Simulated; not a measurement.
# S_Cd (+1) in a 72-atom cell of CdS (P6_3mc)

One charge state (+1) of a antisite in CdS (P6_3mc), run in a cell of 72 host atoms with 1 Cd taken out and 1 S put in.

Main program and level: unnamed code; plane-wave PAW DFT, r2SCAN; relaxation and single points of a defect supercell at fixed charge in a uniform background.

**1. The structure**

The cell holds 72 atoms: 35 Cd and 37 S. Its edges and angles: a = 12.492 Å, b = 12.492 Å, c = 13.535 Å, α = 90.0°, β = 90.0°, γ = 120.0°. It derives from CdS (space group P6_3mc). Nearest the centre at fractional (0.444, 0.556, 0.500): S38 at 0.00 Å, S11 at 2.54 Å, S43 at 2.54 Å, S35 at 2.54 Å, S40 at 2.55 Å, Cd9 at 4.15 Å, Cd13 at 4.15 Å, Cd41 at 4.15 Å. The cell carries charge +1.

Structure file:

```xyz
72
Lattice="12.4917 0.0000 0.0000 -6.2458 10.8181 0.0000 0.0000 0.0000 13.5350" Properties=species:S:1:pos:R:3 pbc="T T T"
Cd    2.0819    1.2020    3.3845
Cd    0.0000    2.4040    0.0007
S     2.0819    1.2020    5.9344
S     0.0000    2.4040    2.5506
Cd    2.0819    1.2020   10.1520
Cd    0.0000    2.4040    6.7682
S     2.0819    1.2020   12.7019
S     0.0000    2.4040    9.3181
Cd    0.0000    4.8080    3.3845
Cd   -2.0819    6.0101    0.0007
S     0.0000    4.8080    5.9344
S    -2.0819    6.0101    2.5506
Cd    0.0000    4.8080   10.1520
Cd   -2.0819    6.0101    6.7682
S     0.0000    4.8080   12.7019
S    -2.0819    6.0101    9.3181
Cd   -2.0819    8.4141    3.3845
Cd   -4.1639    9.6161    0.0007
S    -2.0819    8.4141    5.9344
S    -4.1639    9.6161    2.5506
Cd   -2.0819    8.4141   10.1520
Cd   -4.1639    9.6161    6.7682
S    -2.0819    8.4141   12.7019
S    -4.1639    9.6161    9.3181
Cd    6.2458    1.2020    3.3845
Cd    4.1639    2.4040    0.0007
S     6.2458    1.2020    5.9344
S     4.1639    2.4040    2.5506
Cd    6.2458    1.2020   10.1520
Cd    4.1639    2.4040    6.7682
S     6.2458    1.2020   12.7019
S     4.1639    2.4040    9.3181
Cd    4.1639    4.8080    3.3845
Cd    2.0819    6.0101    0.0007
S     4.1639    4.8080    5.9344
S     2.0819    6.0101    2.5506
Cd    4.1639    4.8080   10.1520
S     2.0819    6.0101    6.7682
S     4.1639    4.8080   12.7019
S     2.0819    6.0101    9.3181
Cd    2.0819    8.4141    3.3845
Cd    0.0000    9.6161    0.0007
S     2.0819    8.4141    5.9344
S     0.0000    9.6161    2.5506
Cd    2.0819    8.4141   10.1520
Cd    0.0000    9.6161    6.7682
S     2.0819    8.4141   12.7019
S     0.0000    9.6161    9.3181
Cd   10.4097    1.2020    3.3845
Cd    8.3278    2.4040    0.0007
S    10.4097    1.2020    5.9344
S     8.3278    2.4040    2.5506
Cd   10.4097    1.2020   10.1520
Cd    8.3278    2.4040    6.7682
S    10.4097    1.2020   12.7019
S     8.3278    2.4040    9.3181
Cd    8.3278    4.8080    3.3845
Cd    6.2458    6.0101    0.0007
S     8.3278    4.8080    5.9344
S     6.2458    6.0101    2.5506
Cd    8.3278    4.8080   10.1520
Cd    6.2458    6.0101    6.7682
S     8.3278    4.8080   12.7019
S     6.2458    6.0101    9.3181
Cd    6.2458    8.4141    3.3845
Cd    4.1639    9.6161    0.0007
S     6.2458    8.4141    5.9344
S     4.1639    9.6161    2.5506
Cd    6.2458    8.4141   10.1520
Cd    4.1639    9.6161    6.7682
S     6.2458    8.4141   12.7019
S     4.1639    9.6161    9.3181
```

Screening for the image-charge correction: ε∞ = (6.29, 6.29, 6.38), ε0 = (9.82, 9.82, 10.49), computed on the host (DFPT, PBEsol, on the r2SCAN cell), and a cell off the functional's own equilibrium shifts the ionic part.

The cell's shortest repeat is 12.5 Å.

Spin is on, and the cell's moment is fixed at 1 μB.

**2. Relaxing the atoms, r2SCAN**

Each atom starts 0.05 Å or so off its site in a random direction: a symmetric start keeps its symmetry, and would miss off-centre moves and Jahn–Teller distortions. Forces are taken at one point at (¼, ¼, ¼). The cell holds 1 electron fewer than the neutral one, with a uniform background that keeps it neutral on the whole. The electron count is odd, so at least one spin is unpaired; this run locks the moment at 1 μB.

qp1_M1.relax/input.yaml

```yaml
crystal:
  lattice:
    - [4.16389211, -3.0e-08, 0.0]
    - [-2.08194603, 3.60603636, 0.0]
    - [0.0, 0.0, 6.76750658]
  atoms:
    - { symbol: Cd, position: [0.66666667, 0.33333333, 0.50010523] }
    - { symbol: Cd, position: [0.33333333, 0.66666667, 0.00010523] }
    - { symbol: S, position: [0.66666667, 0.33333333, 0.87689477] }
    - { symbol: S, position: [0.33333333, 0.66666667, 0.37689477] }
  supercell: [3, 3, 2]
  defects: [{ substitution: { at: 37, symbol: S } }]
total_charge: 1
basis:
  ecutwfc: 500
  xc_grid: 2
hamiltonian:
  xc: r2scan
  pseudopotentials: { kind: paw, paw: { folder: soft_1 } }
kpoints:
  mp_grid: { grid: [1, 1, 1], shift: [0.25, 0.25, 0.25] }
magnetization:
  spin_polarized: true
  initial_magnetization: 1
  spin_locking: { lock_magnetization: hard }
scf:
  occupations: { method: fixed }
  max_iter: 80
output:
  forces: true
  charged_corrections: { epsilon: [6.29, 6.29, 6.38], static_epsilon: [9.82, 9.82, 10.49] }
relax:
  f_tol: 0.02
  max_steps: 80
  random_displacement: { amplitude: 0.05, seed: 6066 }
checkpoint:
  write: "../qp1_M1.relax.run"
  compress: false
  write_wavefunctions: true
  write_every: 100000
```

Command:

```bash
dft run input.yaml --threads 6 --pin off --max-ram 37683MiB --backend cuda --events-out ev --progress --plain --runs-dir out
```

Numbers of over 12 decimals in the logs are rounded to 6 here.

Output:

```text
[... repeated set-up lines and file paths are left out, and long positions are rounded to six places ...]
Warning: This run holds its total moment fixed (magnetization.spin_locking.lock_magnetization: hard) and mixes its density by anderson or broyden (scf.mixing.algorithm, typed or taken by auto). [...]
Engine: dft, x86_64-unknown-linux-gnu
Pseudopotentials: kind: paw
Pseudopotential: Cd, paw, valence charge 20, recommended cutoff 500 eV (meta_gga), soft_1/Cd.paw
Pseudopotential: S, paw, valence charge 6, recommended cutoff 500 eV (meta_gga), soft_1/S.paw
Functional definition: r2SCAN
  parameter k0 = 0.174
  parameter k1 = 0.065
  parameter a1 = 4.9479
  exchange = r2scan_x(k0 = k0, k1 = k1, a1 = a1)
  correlation = r2scan_c
device memory: the entry about to start is reckoned to put 13.5 GiB on a device that reports 68.3 GiB free
GPU FFT provider: cuFFT
GPU libraries: cuBLAS 13.8.2, cuFFT 12.4.0, cuSOLVER 12.3.4
Crystal: 72 atoms, lattice volume = 1829.072 Å³
Basis set: ecut = 500 eV, 46549 PW (Γ), exchange–correlation on 192×192×200 points (8 copies of the dense FFT grid, shifted against one another)
Bands: 554, of which v1, the nominal top of the filled ones, is band 461 counted from 1 (460 counted from 0)
Symmetry: 1 space group operations
k-points: 1
Non-local potential: Cd, projectors of the file, l = 0: 3, l = 1: 2, l = 2: 2, l = 3: 1
Non-local potential: S, projectors of the file, l = 0: 2, l = 1: 2, l = 2: 1
PAW form: soft (Blöchl's): semilocal exchange-correlation on the pseudo side does not see the compensation charge
PAW frozen core: Cd, regenerated for the run's functional (the file was generated under x = pbe(κ = 0.804, μ = 0.219515), c = pbe(β = 0.066725))
PAW frozen core: S, regenerated for the run's functional (the file was generated under x = pbe(κ = 0.804, μ = 0.219515), c = pbe(β = 0.066725))
PAW one-centre angular grid: Cd, 590 points (default); XC on 160 Gauss nodes
PAW one-centre angular grid: S, 302 points (default); XC on 160 Gauss nodes
Initial density: superposition of atomic densities (chi_scale 0.1, normalization cell, long waves kept (reshape's long-wave potential 0.37 eV rms))
Starting moments: Σ|m| = 1 μB on 72 of 72 sites
Initial wavefunctions: pseudopotential atomic-orbital guess
GPU buffer pool allocated for 921600 grid points (all kernels)
GPU transforms: local potential and band sums: pruned to the plane-wave sphere, on 96×96×100
Functional: x = r2scan, c = r2scan; τ floored in thin density (d = 2e-4 eV/Å³)
SCF iter   1: F=—  HF=-322970.795450 eV  |F-HF|=—  |Δ(HF+E_count)|=         —  Δρ=1.96e-2 (↑1.89e-2 ↓1.96e-2)  dr2=5.68e1  dr2_τ=2.09e-1  dr2_m=5.75e-3  M=1.000 μB ∫|m|=1.001 μB  β_m=1.20  ethr=3.10e-3  ⟨swp⟩=5.0  Hψ=3182  notcnv=0  defer=180
preconditioner: auto → Resta (q_TF=auto, 2.433 Å⁻¹)  ε∞=4.2  [insulator: Δε(μ)=0.516 eV  Ē_g=12.280 eV  n_scr=442 (ndim 8)  ℏωp=22.0 eV  f_vac=0.077  ε∞_Penn≈4.2]
spin=Collinear: Resta preconditioning applied to the charge; magnetization (m = ρ↑ − ρ↓) channel mixes plain (no charge-response kernel on spin).
SCF iter   2: F=—  HF=-322964.177615 eV  |F-HF|=—  |Δ(HF+E_count)|=    6.62e0  Δρ=1.18e-2 (↑1.15e-2 ↓1.18e-2)  dr2=1.16e1  dr2_τ=1.59e-1  dr2_m=7.14e-2  M=1.000 μB ∫|m|=1.114 μB  β_m=1.20  ethr=3.10e-3  ⟨swp⟩=3.0  Hψ=1881  notcnv=0  defer=182  κ⁻¹=1.0e0(r=1)
SCF iter   3: F=—  HF=-322963.685753 eV  |F-HF|=—  |Δ(HF+E_count)|=   4.92e-1  Δρ=6.67e-3 (↑6.67e-3 ↓6.53e-3)  dr2=3.02e0  dr2_τ=3.22e-2  dr2_m=1.34e-2  M=1.000 μB ∫|m|=1.276 μB  β_m=1.20  ethr=1.26e-3  ⟨swp⟩=3.0  Hψ=1880  notcnv=0  defer=183  κ⁻¹=4.0e-2(r=2)
SCF iter   4: F=—  HF=-322963.868981 eV  |F-HF|=—  |Δ(HF+E_count)|=   1.83e-1  Δρ=3.24e-3 (↑3.10e-3 ↓3.24e-3)  dr2=6.55e-1  dr2_τ=4.45e-3  dr2_m=6.64e-3  M=1.000 μB ∫|m|=1.292 μB  β_m=1.20  ethr=3.28e-4  ⟨swp⟩=3.5  Hψ=1729  notcnv=0  defer=183  κ⁻¹=9.5e-3(r=3)
SCF iter   5: F=—  HF=-322963.944535 eV  |F-HF|=—  |Δ(HF+E_count)|=   7.56e-2  Δρ=1.28e-3 (↑1.25e-3 ↓1.28e-3)  dr2=1.30e-1  dr2_τ=8.57e-4  dr2_m=1.82e-3  M=1.000 μB ∫|m|=1.265 μB  β_m=1.20  ethr=7.11e-5  ⟨swp⟩=3.0  Hψ=1732  notcnv=0  defer=183  κ⁻¹=2.4e-3(r=4)
SCF iter   6: F=—  HF=-322963.968915 eV  |F-HF|=—  |Δ(HF+E_count)|=   2.44e-2  Δρ=6.51e-4 (↑6.38e-4 ↓6.51e-4)  dr2=3.04e-2  dr2_τ=2.68e-4  dr2_m=8.79e-4  M=1.000 μB ∫|m|=1.246 μB  β_m=1.20  ethr=1.42e-5  ⟨swp⟩=3.0  Hψ=1581  notcnv=0  defer=183  κ⁻¹=5.6e-4(r=5)
SCF iter   7: F=—  HF=-322963.985710 eV  |F-HF|=—  |Δ(HF+E_count)|=   1.68e-2  Δρ=4.72e-4 (↑4.72e-4 ↓3.58e-4)  dr2=1.02e-2  dr2_τ=9.74e-5  dr2_m=3.98e-4  M=1.000 μB ∫|m|=1.241 μB  β_m=1.20  ethr=3.30e-6  ⟨swp⟩=3.0  Hψ=1973  notcnv=0  defer=183  κ⁻¹=2.0e-4(r=6)
SCF iter   8: F=—  HF=-322963.977963 eV  |F-HF|=—  |Δ(HF+E_count)|=   7.75e-3  Δρ=4.28e-4 (↑4.28e-4 ↓2.67e-4)  dr2=7.55e-3  dr2_τ=4.88e-5  dr2_m=2.70e-4  M=1.000 μB ∫|m|=1.222 μB  β_m=1.20  ethr=1.10e-6  ⟨swp⟩=3.0  Hψ=2041  notcnv=0  defer=183  κ⁻¹=2.7e-5(r=7)
SCF iter   9: F=—  HF=-322963.990082 eV  |F-HF|=—  |Δ(HF+E_count)|=   1.21e-2  Δρ=3.71e-4 (↑3.71e-4 ↓2.40e-4)  dr2=6.17e-3  dr2_τ=2.69e-5  dr2_m=1.58e-4  M=1.000 μB ∫|m|=1.214 μB  β_m=1.20  ethr=8.20e-7  ⟨swp⟩=2.0  Hψ=1666  notcnv=0  defer=179  κ⁻¹=8.0e-6(r=8)
SCF iter  10: F=—  HF=-322963.989991 eV  |F-HF|=—  |Δ(HF+E_count)|=   9.16e-5  Δρ=2.04e-4 (↑2.04e-4 ↓1.78e-4)  dr2=2.34e-3  dr2_τ=8.28e-6  dr2_m=7.20e-5  M=1.000 μB ∫|m|=1.206 μB  β_m=1.20  ethr=6.70e-7  ⟨swp⟩=3.0  Hψ=2221  notcnv=0  defer=183  κ⁻¹=9.5e-6(r=8)
SCF iter  11: F=—  HF=-322963.990334 eV  |F-HF|=—  |Δ(HF+E_count)|=   3.44e-4  Δρ=1.44e-4 (↑1.44e-4 ↓1.10e-4)  dr2=1.07e-3  dr2_τ=6.42e-6  dr2_m=5.88e-5  M=1.000 μB ∫|m|=1.204 μB  β_m=1.20  ethr=2.54e-7  ⟨swp⟩=3.0  Hψ=2212  notcnv=0  defer=183  κ⁻¹=1.8e-5(r=8)
SCF iter  12: F=—  HF=-322963.990594 eV  |F-HF|=—  |Δ(HF+E_count)|=   2.59e-4  Δρ=9.99e-5 (↑9.99e-5 ↓7.74e-5)  dr2=4.84e-4  dr2_τ=3.65e-6  dr2_m=2.54e-5  M=1.000 μB ∫|m|=1.209 μB  β_m=1.20  ethr=1.16e-7  ⟨swp⟩=3.0  Hψ=2213  notcnv=0  defer=183  κ⁻¹=1.6e-4(r=8)
SCF iter  13: F=—  HF=-322963.990868 eV  |F-HF|=—  |Δ(HF+E_count)|=   2.75e-4  Δρ=6.85e-5 (↑6.85e-5 ↓3.28e-5)  dr2=1.54e-4  dr2_τ=1.33e-6  dr2_m=2.02e-5  M=1.000 μB ∫|m|=1.212 μB  β_m=1.20  ethr=5.26e-8  ⟨swp⟩=3.0  Hψ=2211  notcnv=0  defer=183  κ⁻¹=3.0e-4(r=8)
SCF iter  14: F=—  HF=-322963.990840 eV  |F-HF|=—  |Δ(HF+E_count)|=   2.81e-5  Δρ=6.09e-5 (↑6.09e-5 ↓2.48e-5)  dr2=1.18e-4  dr2_τ=1.03e-6  dr2_m=1.59e-5  M=1.000 μB ∫|m|=1.212 μB  β_m=1.20  ethr=1.67e-8  ⟨swp⟩=3.5  Hψ=2103  notcnv=0  defer=183  κ⁻¹=4.5e-4(r=8)
[...]
SCF iter   6: F=—  HF=-322965.594138 eV  |F-HF|=—  |Δ(HF+E_count)|=   6.92e-6  Δρ=1.29e-5 (↑8.21e-6 ↓1.29e-5)  dr2=1.51e-5  dr2_τ=7.55e-8  dr2_m=4.79e-7  M=1.000 μB ∫|m|=1.176 μB  β_m=1.20  ethr=2.00e-9  ⟨swp⟩=2.5  Hψ=1962  notcnv=0  defer=174  κ⁻¹=3.2e-5(r=5)
SCF iter   7: F=—  HF=-322965.594138 eV  |F-HF|=—  |Δ(HF+E_count)|=   8.34e-8  Δρ=6.13e-6 (↑5.96e-6 ↓6.13e-6)  dr2=4.13e-6  dr2_τ=2.47e-8  dr2_m=6.51e-8  M=1.000 μB ∫|m|=1.176 μB  β_m=1.20  ethr=1.64e-9  ⟨swp⟩=2.5  Hψ=1862  notcnv=0  defer=174  κ⁻¹=2.0e-5(r=6)
SCF iter   8: F=—  HF=-322965.594138 eV  |F-HF|=—  |Δ(HF+E_count)|=   6.24e-7  Δρ=4.56e-6 (↑3.73e-6 ↓4.56e-6)  dr2=9.46e-7  dr2_τ=1.29e-8  dr2_m=5.05e-8  M=1.000 μB ∫|m|=1.176 μB  β_m=1.20  ethr=4.48e-10  ⟨swp⟩=2.0  Hψ=1785  notcnv=0  defer=174  κ⁻¹=6.1e-6(r=7)
SCF iter   9: F=—  HF=-322965.594138 eV  |F-HF|=—  |Δ(HF+E_count)|=   2.24e-7  Δρ=2.81e-6 (↑2.57e-6 ↓2.81e-6)  dr2=2.98e-7  dr2_τ=4.67e-9  dr2_m=2.76e-9  M=1.000 μB ∫|m|=1.176 μB  β_m=1.20  ethr=1.03e-10  ⟨swp⟩=2.5  Hψ=1576  notcnv=0  defer=174  κ⁻¹=1.8e-6(r=8)
SCF iter  10: F=—  HF=-322965.594139 eV  |F-HF|=—  |Δ(HF+E_count)|=   1.80e-7  Δρ=7.66e-7 (↑7.66e-7 ↓7.61e-7)  dr2=4.42e-8  dr2_τ=3.18e-10  dr2_m=1.51e-9  M=1.000 μB ∫|m|=1.176 μB  β_m=1.20  ethr=1.09e-11  ⟨swp⟩=4.0  Hψ=3528  notcnv=0  κ⁻¹=2.3e-5(r=8)
SCF iter  11: F=-322965.594139 eV  HF=-322965.594139 eV  |F-HF|=3.03e-9  |Δ(HF+E_count)|=   2.32e-8  Δρ=3.69e-7 (↑3.56e-7 ↓3.69e-7)  dr2=1.01e-8  dr2_τ=8.56e-11  dr2_m=1.59e-10  M=1.000 μB ∫|m|=1.176 μB  ethr=4.80e-12  ⟨swp⟩=4.0  Hψ=2817  notcnv=0
SCF 11 converged in 11 iterations: F = -322965.594139 eV  dr2 = 1.01e-8
relax step  11: F+E_penalty+E_count = -322965.59413870 eV  Δ(F+E_penalty+E_count) = -5.235e-4 eV  max|allowed force component| = 1.750e-2 eV/Å  Δτ_max = 0.0202 Å  (11 SCF iters, accepted)
NSCF: frozen V_eff on 1 k-points
the band table was solved once a step of the walk had ended and its energy, with any forces and stress, was formed, with the checks that follow a solve (5484 applications of the Hamiltonian). They found nothing against the state; [...]
iter 1 solved again at ethr=1.11e-12 eV; its pass at ethr=3.10e-3 eV (dr2=1.02e-8 eV) is discarded
SCF iter   1: F=—  HF=-322965.594139 eV  |F-HF|=—  |Δ(HF+E_count)|=         —  Δρ=3.69e-7 (↑3.56e-7 ↓3.69e-7)  dr2=1.01e-8  dr2_τ=8.58e-11  dr2_m=1.60e-10  M=1.000 μB ∫|m|=1.176 μB  β_m=1.20  ethr=1.11e-12  ⟨swp⟩=2.0  Hψ=4001  notcnv=0
SCF iter   2: F=-322965.594139 eV  HF=-322965.594139 eV  |F-HF|=3.61e-9  |Δ(HF+E_count)|=   1.16e-9  Δρ=2.79e-7 (↑2.70e-7 ↓2.79e-7)  dr2=6.42e-9  dr2_τ=3.58e-11  dr2_m=2.12e-11  M=1.000 μB ∫|m|=1.176 μB  ethr=1.09e-12  ⟨swp⟩=3.0  Hψ=2678  notcnv=0
SCF 12 converged in 2 iterations: F = -322965.594139 eV  dr2 = 6.42e-9
NSCF: frozen V_eff on 1 k-points
the band table was solved once a step of the walk had ended and its energy, with any forces and stress, was formed, with the checks that follow a solve (3998 applications of the Hamiltonian). They found nothing against the state; [...]
SCF converged after 2 iterations
Stability not checked: this state was not tested for a lower state beside it, because the mixer in use, unlike msr1, does not test its closes by its own steps (another_mixer; see scf.mixing.algorithm and scf.lower_state_search)
Magnetization: 1.0000 μB (461.0000 up, 460.0000 down)
Absolute magnetization: 1.1771 μB (∫|ρ↑−ρ↓|, with the PAW one-centre terms)
Spin contamination: 0.0045 ħ² per cell (⟨S²⟩ above its minimum at these occupations)
Per-site moments (μB) at R_I (Å): [(4.7818364934110764e-5, 1.041201), (0.000341023, 1.045614), (0.000263987, 1.033158), [... 69 left out ...]
Free energy (F): -322965.594139 eV
Harris-Foulkes:  -322965.594139 eV  (|F-HF|=3.61e-9)
Internal energy: -322965.594139 eV  (E = F + TS)
E sigma→0 (E₀):  -322965.594139 eV
Fermi energy:    6.421532 (↑ 6.421532, ↓ 6.241641) eV
--- Per-component energies (eV) ---
  E_band       = -19023.388555
  E_kinetic    = 19292.476037
  E_local      = -145245.804346  (includes V_loc(G=0)·N_el)
  E_nonlocal   = 5522.537156
  E_hartree    = 66118.851229
  E_xc         = -8288.913791
  E_vxc        = -10851.715297  (∫ρ·V_xc dr)
  E_paw        = -167095.838314  (= ΣΔE_a)
  E_vpaw       = -20654.456200  (= ΣTr[D̂ρ^β])
  E_aug_tail   = 0.000374  (compensation charges beyond the density's cutoff)
  E_vtau       = 675.870849  (kinetic-family band-sum trace: ∫τ·v_τ [+ j·A + Jᵃ·Aᵃ] dr)
  E_ewald      = -93245.074348
  E_core_change = -23.828135  (= ΣΔE_core)
  E_smearing   = -0.000000  (= −TS)
  E_closure    = 0.000000  (closes the sum)
  E_deformation_potential = 12.385723  (in the stress; not in F)
  Σ components = -322965.594139   (vs F -322965.594139, Δ=0.00e0)
--- Forces (eV/Å), atoms counted from 1 ---
  atom   1  Cd     0.00084738    -0.00218589     0.01078186
  atom   2  Cd     0.00015861     0.00282065    -0.00262250
  [... 6 atoms left out ...]
  atom   9  Cd     0.00123487    -0.00057377     0.00902190
  [... 1 atom left out ...]
  atom  11  S      0.00883608     0.00528763    -0.00170517
  [... 1 atom left out ...]
  atom  13  Cd    -0.00155865     0.00060402    -0.00868834
  [... 21 atoms left out ...]
  atom  35  S     -0.00211620     0.00030110    -0.00510825
  [... 1 atom left out ...]
  atom  37  Cd     0.00155702    -0.00368956    -0.00676111
  atom  38  S     -0.00279227    -0.00142985     0.00146632
  [... 1 atom left out ...]
  atom  40  S     -0.00332976     0.00388314     0.00073057
  atom  41  Cd    -0.00091831    -0.00029798     0.00640620
  [... 1 atom left out ...]
  atom  43  S      0.00264061    -0.00381797    -0.00245692
  [... 1 atom left out ...]
  atom  45  Cd     0.00070455    -0.00588745    -0.00854248
  [... 27 atoms left out ...]
  max |Σ_I F_I| component: 1.32e-2 eV/Å
--- Charged-cell corrections in eV (Makov–Payne, q = +1.000 e, ε = [9.820, 9.820, 10.490]) ---
  F (periodic)     = -322965.594139  (uncorrected; the corrections below are reported, never added to it)
  E_corr1          = +0.166944  (monopole, q²α_M/2ε̄L, of the cell on which ε is isotropic)
  F Makov-Payne    = -322965.427194  (F + E_corr1; no measured alignment; for a localised charge, not one spread in a band: unchecked)
  no potential alignment in this run, which stands beside a crystal: run the host's input off dft write-host-input, and read the two finished runs by dft place-levels (neither reads a slab, a wire or a sheet, whose cell leaves a vacuum)
--- Band table (eV) ---
  k-point 0 ↑: bands = ["-98.2213", "-98.2154", "-98.0257", "-98.0246", [... 546 left out ...] "13.6690", "13.6939", "13.7320", "13.7452"]
  k-point 0 ↓: bands = ["-98.2210", "-98.2152", "-98.0223", "-98.0213", [... 546 left out ...] "13.6742", "13.7036", "13.7383", "13.7552"]
--- Relaxed structure (11 steps of the walk, 10 accepted, 0 SCFs on fresh bases) ---
  F+E_penalty+E_count = -322965.59413870 eV   max|allowed force component| = 1.750e-2 eV/Å
  atoms:
    - { symbol: Cd, position: [0.224559, 0.111349, 0.249200] }
    - { symbol: Cd, position: [0.110198, 0.221498, 0.001997] }
    [... 6 atoms left out ...]
    - { symbol: Cd, position: [0.229261, 0.448478, 0.233978] }
    [... 1 atom left out ...]
    - { symbol: S, position: [0.242469, 0.475578, 0.433404] }
    [... 1 atom left out ...]
    - { symbol: Cd, position: [0.226500, 0.446755, 0.755057] }
    [... 21 atoms left out ...]
    - { symbol: S, position: [0.562461, 0.436614, 0.437151] }
    [... 1 atom left out ...]
    - { symbol: Cd, position: [0.558181, 0.441388, 0.747410] }
    - { symbol: S, position: [0.426152, 0.572357, 0.481528] }
    [... 1 atom left out ...]
    - { symbol: S, position: [0.445926, 0.553518, 0.697814] }
    - { symbol: Cd, position: [0.550626, 0.769739, 0.234247] }
    [... 1 atom left out ...]
    - { symbol: S, position: [0.523067, 0.755790, 0.433557] }
    [... 1 atom left out ...]
    - { symbol: Cd, position: [0.552506, 0.773058, 0.755017] }
    [... 27 atoms left out ...]
```

The job ended after 44 s (1 × NVIDIA H100 80GB HBM3 with 6 threads of AMD EPYC 7R13 (Zen 3), shared host; peak memory 4.7 GiB; 86 s of CPU time).

The steps of the relaxation:

| step | energy less that of the first step (eV) | largest force component (eV/Å) |
| --- | --- | --- |
| 1 | 0.0000 | 0.7887 |
| 2 | -0.8158 | 1.3238 |
| 3 | -1.1732 | 0.5501 |
| 4 | -1.2947 | 0.7227 |
| 5 | -1.3781 | 0.2528 |
| 6 | -1.5032 | 0.6154 |
| 7 | -1.4636 | 0.5763 |
| 8 | -1.5649 | 0.3232 |
| 9 | -1.5977 | 0.0732 |
| 10 | -1.6027 | 0.0256 |
| 11 | -1.6032 | 0.0175 |

Relaxation step 7 was tried and not accepted.

The atoms that moved most (Å, from the sites as typed, ahead of the random displacement, the mean shift of all atoms taken out):

| atom | dx | dy | dz | length |
| --- | --- | --- | --- | --- |
| S38 | -0.331 | 0.185 | -0.256 | 0.458 |
| S43 | -0.266 | -0.234 | -0.071 | 0.362 |
| S11 | 0.060 | 0.340 | -0.073 | 0.353 |
| Cd9 | 0.065 | 0.047 | -0.223 | 0.237 |
| Cd41 | -0.009 | -0.083 | -0.219 | 0.235 |
| Cd14 | -0.125 | 0.148 | 0.111 | 0.224 |
| Cd46 | -0.189 | 0.027 | 0.110 | 0.220 |
| S35 | 0.137 | -0.081 | -0.023 | 0.161 |

The largest force component ends at 0.0175 eV/Å, within the tolerance of 0.02 eV/Å. The energy fell by 1.60 eV, counted from the randomly displaced start.

Neighbours of S38 at the end:

| atom | distance (Å) |
| --- | --- |
| S43 | 2.089 |
| S11 | 2.092 |
| S40 | 2.957 |
| S35 | 3.004 |
| Cd46 | 3.972 |
| Cd14 | 3.975 |
| Cd9 | 3.983 |
| Cd41 | 3.983 |

Among the atoms that came to bonding distance: S11–S38 2.09 Å (from 2.54); S43–S38 2.09 Å (from 2.54).

(Continued in part 2 of 2.)

[Logs are printed without paths, hosts, clocks, repeated set-up lines and the standing remarks that a program may print on its own settings, such as how far it seeks lower states.]

[Hosts, paths, dates, database ids (printed as entryN), source tags and the programs' standing remarks are cut or masked in the printed files.]

[A defect's name tells the site on which it was built; relaxed atoms can leave that site.]

[For some hosts the program warned that the k-mesh of the response run may be too coarse for force constants and the static dielectric constant; such warnings are not shown here.]
